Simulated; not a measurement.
# MnAl2O4 (Fd-3m), small polaron or free electron, part 2 of 2

Aim: find out whether an added electron stays on one Mn atom in MnAl2O4 (Fd-3m) by distorting the lattice there, how its energy compares with the band edge, and how the answer depends on the level of theory. The model is a cell of 56 host atoms.

Plane-wave PAW DFT, PBEsol+U; relaxation of all atoms of a supercell at fixed charge in a uniform background; PAW set soft_1.

So far. Step 2 (Relaxation with the electron, PBEsol+U (5 eV)): The sizes of all changes add to about 0.3 μB, shared by more than 30 atoms in effect: the carrier has spread out.

### 4. States in the gap, PBEsol+U (5 eV)

Level of this step: plane-wave PAW DFT, PBEsol+U; single point of a supercell at fixed charge in a uniform background; PAW set soft_1.

A single point on the relaxed atoms asks for the levels and how far each is spread.

Contents of qm1_M-1_trap.U5/input.yaml:

```yaml
crystal:
  lattice:
    - [8.2222677, 0.0, 0.0]
    - [0.0, 8.2222677, 0.0]
    - [0.0, 0.0, 8.2222677]
  atoms:
    - { symbol: Mn, position: [0.250191, 0.249552, 0.250439], spin: 5.0 }
    - { symbol: Mn, position: [0.250122, 0.749522, 0.750396], spin: 5.0 }
    - { symbol: Mn, position: [0.750118, 0.249632, 0.750305], spin: 4.0 }
    - { symbol: Mn, position: [0.750167, 0.749578, 0.250276], spin: 5.0 }
    - { symbol: Mn, position: [0.00024, -0.000477, 0.000384], spin: -5.0 }
    - { symbol: Mn, position: [0.000228, 0.499586, 0.500383], spin: -5.0 }
    - { symbol: Mn, position: [0.50024, -0.000486, 0.500386], spin: -5.0 }
    - { symbol: Mn, position: [0.500293, 0.499466, 0.000467], spin: -5.0 }
    - { symbol: Al, position: [0.375171, 0.374609, 0.625334] }
    - { symbol: Al, position: [0.37519, 0.874493, 0.125377] }
    - { symbol: Al, position: [0.875273, 0.374483, 0.125458] }
    - { symbol: Al, position: [0.875233, 0.874489, 0.625383] }
    - { symbol: Al, position: [0.125247, 0.374546, 0.875394] }
    - { symbol: Al, position: [0.125276, 0.874504, 0.375397] }
    - { symbol: Al, position: [0.625286, 0.374561, 0.375414] }
    - { symbol: Al, position: [0.625182, 0.874595, 0.875395] }
    - { symbol: Al, position: [0.125205, 0.124535, 0.625381] }
    - { symbol: Al, position: [0.125178, 0.624548, 0.125385] }
    - { symbol: Al, position: [0.625169, 0.124557, 0.125422] }
    - { symbol: Al, position: [0.625185, 0.62464, 0.625403] }
    - { symbol: Al, position: [0.375158, 0.124534, 0.875358] }
    - { symbol: Al, position: [0.37523, 0.624472, 0.375352] }
    - { symbol: Al, position: [0.875215, 0.124444, 0.375418] }
    - { symbol: Al, position: [0.875146, 0.624498, 0.87541] }
    - { symbol: O, position: [0.391908, 0.391294, 0.392063] }
    - { symbol: O, position: [0.391891, 0.891209, 0.892056] }
    - { symbol: O, position: [0.891893, 0.39117, 0.892066] }
    - { symbol: O, position: [0.891905, 0.89112, 0.392078] }
    - { symbol: O, position: [0.141916, 0.357819, 0.642082] }
    - { symbol: O, position: [0.141922, 0.857758, 0.142107] }
    - { symbol: O, position: [0.641906, 0.357736, 0.142121] }
    - { symbol: O, position: [0.641951, 0.857852, 0.642151] }
    - { symbol: O, position: [0.391807, 0.107814, 0.108689] }
    - { symbol: O, position: [0.391929, 0.60788, 0.608691] }
    - { symbol: O, position: [0.891889, 0.107855, 0.608636] }
    - { symbol: O, position: [0.891863, 0.607763, 0.108679] }
    - { symbol: O, position: [0.10853, 0.107782, 0.392101] }
    - { symbol: O, position: [0.10847, 0.607813, 0.892088] }
    - { symbol: O, position: [0.608403, 0.107851, 0.892026] }
    - { symbol: O, position: [0.608625, 0.607862, 0.392126] }
    - { symbol: O, position: [0.358506, 0.357834, 0.858607] }
    - { symbol: O, position: [0.358517, 0.857779, 0.358712] }
    - { symbol: O, position: [0.858603, 0.357806, 0.358657] }
    - { symbol: O, position: [0.858446, 0.857793, 0.858727] }
    - { symbol: O, position: [0.108562, 0.391259, 0.108663] }
    - { symbol: O, position: [0.108472, 0.89121, 0.608707] }
    - { symbol: O, position: [0.608461, 0.391269, 0.608619] }
    - { symbol: O, position: [0.608435, 0.891287, 0.108649] }
    - { symbol: O, position: [0.141921, 0.141208, 0.858629] }
    - { symbol: O, position: [0.141965, 0.641217, 0.358662] }
    - { symbol: O, position: [0.641911, 0.141231, 0.358671] }
    - { symbol: O, position: [0.641869, 0.641248, 0.858642] }
    - { symbol: O, position: [0.35847, 0.141223, 0.642033] }
    - { symbol: O, position: [0.358555, 0.641252, 0.142091] }
    - { symbol: O, position: [0.858531, 0.141178, 0.142109] }
    - { symbol: O, position: [0.858477, 0.641225, 0.642132] }
  host:
    repeats: [1, 1, 1]
    atoms:
      - { symbol: Mn, position: [0.25, 0.25, 0.25], spin: 5.0 }
      - { symbol: Mn, position: [0.25, 0.75, 0.75], spin: 5.0 }
      # ... 54 more atoms of the perfect host
total_charge: -1
basis:
  ecutwfc: 420
  xc_grid: 2
hamiltonian:
  xc: pbesol
  hubbard:
    sites: [{ species: Mn, l: d, u_eff: 5.0 }]
    projectors: ortho-atomic
  pseudopotentials: { kind: paw, paw: { folder: soft_1 }, xc_functional: pbe }
kpoints:
  mp_grid: { grid: [1, 1, 1] }
magnetization:
  spin_polarized: true
  initial_magnetization: -1
  spin_locking: { lock_magnetization: hard }
scf:
  occupations: { method: fixed }
  max_iter: 60
output:
  forces: true
  charged_corrections:
    epsilon: 3.54
    static_epsilon: 9.08
    defect_position: [0.75, 0.25, 0.75]
  eigenvalues: true
  eigenstates: { localisation: true }
  populations: true
  efg: {}
  write_density: true
  write_potential: true
  volumetric_format: npy
checkpoint:
  read: "../qm1_M-1_trap.U5relax.run"
  write: "../qm1_M-1_trap.U5.run"
  compress: false
  write_wavefunctions: true
  write_every: 100000
```

The run is started by

```console
$ dft run input.yaml --threads 4 --pin off --max-ram 9420MiB --backend cpu --events-out ev --progress --plain --runs-dir out
```

Numbers of over 12 decimals in the logs are rounded to 6 here.

Output:

```text
[...]
Crystal: 56 atoms, lattice volume = 555.872 Å³
Basis set: ecut = 420 eV, 10827 PW (Γ), exchange–correlation on 120×120×120 points (8 copies of the dense FFT grid, shifted against one another)
Bands: 237, of which v1, the nominal top of the filled ones, is band 181 counted from 1 (180 counted from 0)
Symmetry: 1 space group operations
[...]
k-points: 1
[...]
Starting moments: Σ|m| = 39 μB on 8 of 56 sites; this step starts from the density that it was given
[...]
SCF iter   3: F=-57334.087038 eV  HF=-57334.087038 eV  |F-HF|=1.07e-8  |Δ(HF+E_count)|=   5.39e-7  Δρ=1.01e-6 (↑1.01e-6 ↓7.78e-7)  dr2=2.02e-8  dr2_m=2.04e-9  M=-1.000 μB ∫|m|=39.948 μB  ethr=2.77e-11  ⟨swp⟩=7.0  Hψ=2984  notcnv=0
SCF 1 converged in 3 iterations: F = -57334.087038 eV  dr2 = 2.02e-8
[...]
SCF converged after 3 iterations
Magnetization: -1.0000 μB (180.0000 up, 181.0000 down)
Absolute magnetization: 39.9603 μB (∫|ρ↑−ρ↓|, with the PAW one-centre terms)
[...]
Per-site moments (μB) at R_I (Å): [(4.010314, 0.832394), (4.009999, 0.832284), (4.009819, 0.832192), [... 53 left out ...]
Free energy (F): -57334.087038 eV
[...]
Internal energy: -57334.087038 eV  (E = F + TS)
E sigma→0 (E₀):  -57334.087038 eV
Fermi energy:    11.714996 (↑ 8.303154, ↓ 11.714996) eV
[...]
--- Forces (eV/Å), atoms counted from 1 ---
  atom   1  Mn     0.00038130    -0.00156299    -0.00142471
  atom   2  Mn     0.00558172    -0.00082125     0.00055430
[...]
atom  27  O  V_zz =    -0.934740   η = 0.0040   by run symmetry: allowed
[...]
atom  35  O  V_zz =    -0.934344   η = 0.0047   by run symmetry: allowed
[...]
atom  39  O  V_zz =    -0.936376   η = 0.0029   by run symmetry: allowed
[...]
atom  47  O  V_zz =    -0.940263   η = 0.0092   by run symmetry: allowed
[...]
--- Charged-cell corrections in eV (Makov–Payne, q = -1.000 e, ε = 3.540 of the electrons, 9.080 with the ions) ---
[...]
E_corr1          = +0.701830  (monopole, q²α_M/2εL)
  F Makov-Payne    = n/a  (the rows are of the electrons' constant alone; dft place-levels tells what screens the charge)
[...]
--- Band table (eV) ---
[...]
Occupation matrices written to <dir>
--- Löwdin populations: 56 sites ---
  site symbol       q [e]    m [muB]
     0     Mn     13.6434     4.6906
     1     Mn     13.6434     4.6906
     2     Mn     13.6434     4.6907
[...]
8     Al      1.8591    -0.0158
[...]
14     Al      1.8591    -0.0159
[...]
19     Al      1.8590    -0.0158
[...]
22     Al      1.8591    -0.0158
    23     Al      1.8592    -0.0158
[...]
26      O      6.8564     0.0318
  [... 7 atoms left out ...]
    34      O      6.8564     0.0317
  [... 3 atoms left out ...]
    38      O      6.8564     0.0317
  [... 7 atoms left out ...]
    46      O      6.8564     0.0318
  [... 9 atoms left out ...]
  spilling = 0.007261 (of n_electrons = 361.000000)
```

It took 7.4 s on 4 threads of Intel Xeon 6975P-C (Granite Rapids), shared host; peak memory 1.1 GiB; 26 s of CPU time.

States next to the filling edge at the first k-point, on the run's own zero (eigenstates.tsv). The participation number counts the atoms that a state is spread over, of 56; bands count from 0.

```tsv
spin	band	energy (eV)	occupation	participation	largest share on	share
down	175	7.971	1.00	15.0	Mn7	0.12
down	176	7.972	1.00	13.0	Mn7	0.17
down	177	8.306	1.00	18.3	Mn7	0.08
down	178	8.306	1.00	18.2	Mn7	0.08
down	179	8.306	1.00	17.2	Mn7	0.08
down	180	11.715	1.00	51.6	Mn5	0.03
down	181	13.789	0.00	13.9	Mn4	0.12
down	182	13.789	0.00	14.4	Mn1	0.12
down	183	13.789	0.00	13.8	Mn1	0.12
down	184	14.123	0.00	10.1	Mn1	0.15
down	185	14.124	0.00	10.1	Mn1	0.15
up	174	7.966	1.00	15.1	Mn2	0.13
up	175	7.967	1.00	14.1	Mn2	0.16
up	176	7.967	1.00	13.0	Mn3	0.14
up	177	8.303	1.00	16.6	O33	0.08
up	178	8.303	1.00	17.7	Mn3	0.08
up	179	8.303	1.00	17.9	Mn1	0.08
up	180	11.801	0.00	51.6	Mn1	0.03
up	181	13.865	0.00	13.5	Mn8	0.12
up	182	13.865	0.00	14.2	Mn8	0.12
up	183	13.865	0.00	13.6	Mn6	0.12
up	184	14.200	0.00	9.8	Mn6	0.16
```

Under PBEsol+U (5 eV) at the zone centre alone, the highest filled state is spin down, spread over 52 of 56 atoms, and the lowest empty one, 0.09 eV above it, is spin up, spread over 52 of 56 atoms.

Valence electrons by atom (Löwdin), nearest atoms first, with the excess over far atoms of the same element, which can also hold differences between inequivalent host sites (the log counts sites from 0):

```tsv
atom	distance from the centre (Å)	electrons	excess
Mn3	0.00	13.643	-0.010
O47	2.01	6.856	0.000
O27	2.02	6.856	0.000
O35	2.02	6.856	0.000
O39	2.02	6.856	0.000
Al15	3.40	1.859	0.000
Al20	3.40	1.859	0.000
Al9	3.41	1.859	0.000
```

Spin density in the ac plane at fractional y = 0.250, through the centre, with atoms of Mn within 0.45 Å of it.

Values in e/Å³, 12 rows by 16 columns, each cell a mean:
```
0.0 0.0 0.0 0.0 0.0 0.0 0.0 0.0 0.0 0.0 0.0 0.0 0.0 0.0 0.0 0.0
0.0 0.0 0.0 0.0 0.0 0.0 0.0 0.0 0.0 0.0 0.1 0.2 0.3 0.1 0.0 0.0
0.0 0.0 0.0 0.0 0.0 0.0 0.0 0.0 0.0 0.0 0.3 3.0 4.6 0.8 0.1 0.0
0.0 0.0 0.0 0.0 0.0 0.0 0.0 0.0 0.0 0.0 0.2 1.8 2.8 0.5 0.1 0.0
0.0 0.0 0.0 0.0 0.0 0.0 0.0 0.0 0.0 0.0 0.0 0.1 0.1 0.0 0.0 0.0
0.0 0.0 0.0 0.0 0.0 0.0 0.0 0.0 0.0 0.0 0.0 0.0 0.0 0.0 0.0 0.0
0.0 0.0 0.0 0.0 0.0 0.0 0.0 0.0 0.0 0.0 0.0 0.0 0.0 0.0 0.0 0.0
0.0 0.0 0.1 0.2 0.3 0.1 0.0 0.0 0.0 0.0 0.0 0.0 0.0 0.0 0.0 0.0
0.0 0.0 0.3 3.0 4.6 0.8 0.1 0.0 0.0 0.0 0.0 0.0 0.0 0.0 0.0 0.0
0.0 0.0 0.2 1.8 2.8 0.5 0.1 0.0 0.0 0.0 0.0 0.0 0.0 0.0 0.0 0.0
0.0 0.0 0.0 0.1 0.1 0.0 0.0 0.0 0.0 0.0 0.0 0.0 0.0 0.0 0.0 0.0
0.0 0.0 0.0 0.0 0.0 0.0 0.0 0.0 0.0 0.0 0.0 0.0 0.0 0.0 0.0 0.0
```
Columns run along a (8.2 Å), rows up along c (8.2 Å). Atoms in or near the plane, at fractional coordinates: Mn at (0.25, 0.25), Mn at (0.75, 0.75).

Electrostatic potential energy in the ac plane at fractional y = 0.250, through the centre, with atoms of Mn within 0.45 Å of it. With pseudopotentials it is smooth inside the atoms' cores, unlike the true potential.

Values in eV, 12 rows by 16 columns, each cell a mean:
```
 11   9   8  10  10   9   8  10  12  13  12  12  12  12  13  13
 10   6   3   8   9   5   4   9  12  12   9  -2  -5   6  11  13
 11   9   9  10  11   9   9  11  12  11  -6 -41 -43 -22   8  12
 11   8   7   9  10   8   7  10  12  11  -2 -33 -38 -14   9  12
 10   6   4   8   9   5   4   9  12  13  11   6   5   9  12  13
 12  10  10  11  11  10  10  11  12  12  12  12  12  12  12  12
 12  13  12  12  12  12  13  13  11   9   8  10  10   9   8  10
 12  12   9  -2  -5   6  11  13  10   6   3   8   9   5   4   9
 12  11  -6 -41 -43 -22   8  12  11   9   9  10  11   9   9  11
 12  11  -1 -33 -38 -14   9  12  11   8   7   9  10   8   7  10
 12  13  11   7   5   9  12  13  10   6   4   8   9   5   4   9
 12  12  12  12  12  12  12  12  12  10  10  11  11  10  10  11
```
Columns run along a (8.2 Å; values clipped at the 3rd and 97th percentile), rows up along c (8.2 Å). Atoms in or near the plane, at fractional coordinates: Mn at (0.25, 0.25), Mn at (0.75, 0.75).

Valence density in the ac plane at fractional y = 0.250, through the centre, with atoms of Mn within 0.45 Å of it. It is the smooth field of the valence electrons, not physical close to the nuclei.

Ten steps, logarithmic in the rise over the least value, from '_' (0 e/Å³) to '@' (26 e/Å³), each cell a mean:
```
______________________________________________
____......____......__________________________
__..::::::....::::::..__________......________
__..::::::....::::::..________..--==--..______
____......____......________..--##%%##--..____
____......______....________..==%%@@%%==..____
____......____......________..--**%%##--..____
__..::::::....::::::..________..--==--..______
__..::::::....::::::..__________......________
____......____......__________________________
______________________________________________
______________________________________________
____________________________....______....____
__________________________..::::......::::..__
______....::::....________..::::......::::..__
______..==****==..________..::::..__..::::..__
______::**@@@@**::__________....______....____
______::**@@@@**::__________....______....____
______..--****==..________..::::......::::..__
______....::::....________..::::......::::..__
__________________________..::::......::::..__
____________________________....______....____
______________________________________________
```
Columns run along a (8.2 Å), rows up along c (8.2 Å). Atoms in or near the plane, at fractional coordinates: Mn at (0.25, 0.25), Mn at (0.75, 0.75).

Uncorrected and at zero smearing, the relaxed cell and the carrier in the undistorted cell agree within 0.02 eV.

No level is given here: the program refused to align this charged cell with the host.

### 5. Relaxing again with PBEsol+U (4 eV)

U goes from 5.0 to 4.0 eV, from the same distorted start, to see how the trapping follows it.

Contents of qm1_M-1_trap.U4relax/input.yaml:

```yaml
crystal:
  lattice:
    - [8.2222677, 0.0, 0.0]
    - [0.0, 8.2222677, 0.0]
    - [0.0, 0.0, 8.2222677]
  atoms:
    - { symbol: Mn, position: [0.25, 0.25, 0.25], spin: 5.0 }
    - { symbol: Mn, position: [0.25, 0.75, 0.75], spin: 5.0 }
    - { symbol: Mn, position: [0.75, 0.25, 0.75], spin: 4.0 }
[... 9 atom lines left out ...]
    - { symbol: Al, position: [0.125, 0.375, 0.875] }
[... 13 atom lines left out ...]
    - { symbol: O, position: [0.899848, 0.399848, 0.899848] }
[... 7 atom lines left out ...]
    - { symbol: O, position: [0.899848, 0.100152, 0.600152] }
[... 3 atom lines left out ...]
    - { symbol: O, position: [0.600152, 0.100152, 0.899848] }
[... 7 atom lines left out ...]
    - { symbol: O, position: [0.600152, 0.399848, 0.600152] }
[... 8 atom lines left out ...]
    - { symbol: O, position: [0.858544, 0.641456, 0.641456] }
  host:
    repeats: [1, 1, 1]
    atoms:
      - { symbol: Mn, position: [0.25, 0.25, 0.25], spin: 5.0 }
      - { symbol: Mn, position: [0.25, 0.75, 0.75], spin: 5.0 }
      # ... 54 more atoms of the perfect host
total_charge: -1
basis:
  ecutwfc: 420
  xc_grid: 2
hamiltonian:
  xc: pbesol
  hubbard:
    sites: [{ species: Mn, l: d, u_eff: 4.0 }]
    projectors: ortho-atomic
  pseudopotentials: { kind: paw, paw: { folder: soft_1 }, xc_functional: pbe }
kpoints:
  mp_grid: { grid: [1, 1, 1] }
magnetization:
  spin_polarized: true
  initial_magnetization: -1
  spin_locking: { lock_magnetization: hard }
scf:
  occupations: { method: fixed }
  max_iter: 60
output:
  forces: true
  charged_corrections:
    epsilon: 3.54
    static_epsilon: 9.08
    defect_position: [0.75, 0.25, 0.75]
relax:
  f_tol: 0.025
  max_steps: 60
  random_displacement: { amplitude: 0.02, seed: 8886 }
checkpoint:
  write: "../qm1_M-1_trap.U4relax.run"
  compress: false
  write_wavefunctions: true
  write_every: 100000
```

Run time: 17 s. Hardware: 4 threads; peak memory 1.2 GiB; 62 s of CPU time.

The relaxation took 4 steps and gained 0.89 eV from the distorted start.

From the single point at the end of this step. The sizes of all changes add to about 0.3 μB, shared by more than 30 atoms in effect: the carrier has spread out.

No level is given here: the program refused to align this charged cell with the host.

### 6. All levels of theory side by side

```tsv
level of theory	atoms	atoms that share the moment	localised	time for the trial state
PBEsol+U (5 eV)	relaxed	more than 30	no	27 s
PBEsol+U (4 eV)	relaxed	more than 30	no	25 s
```

### 7. What came out

| Quantity | Value |
| --- | --- |
| carrier localised (PBEsol+U (5 eV)) | no |
| carrier localised (PBEsol+U (4 eV)) | no |

**Reading.** With PBEsol+U (5 eV) the electron did not stay localised from this start: it is shared by more than 30 of the 56 atoms in effect. It spreads at every relaxed level of theory in the table. The host's magnetic order was assumed (antiferromagnetic in the unit cell, high spin) and need not be the ground state. The total moment is locked, so a carrier of the other spin direction was not tried. The point with the carrier in the undistorted cell ran without the search for lower states. One trial site was relaxed, so another site or form can lie lower. Limits: sampling at the zone centre alone can move energies of charged and open-shell states by tenths of an eV or more in cells of this size; the images are only 8.2 Å apart; gap and trapping depend on the U chosen (Mn d 5.0 eV).

[Logs are printed without paths, hosts, clocks, repeated set-up lines and the standing remarks that a program may print on its own settings, such as how far it seeks lower states.]

[Hosts, paths, dates, database ids (printed as entryN), source tags and the programs' standing remarks are cut or masked in the printed files.]

[For some hosts the program warned that the k-mesh of the response run may be too coarse for force constants and the static dielectric constant; such warnings are not shown here.]
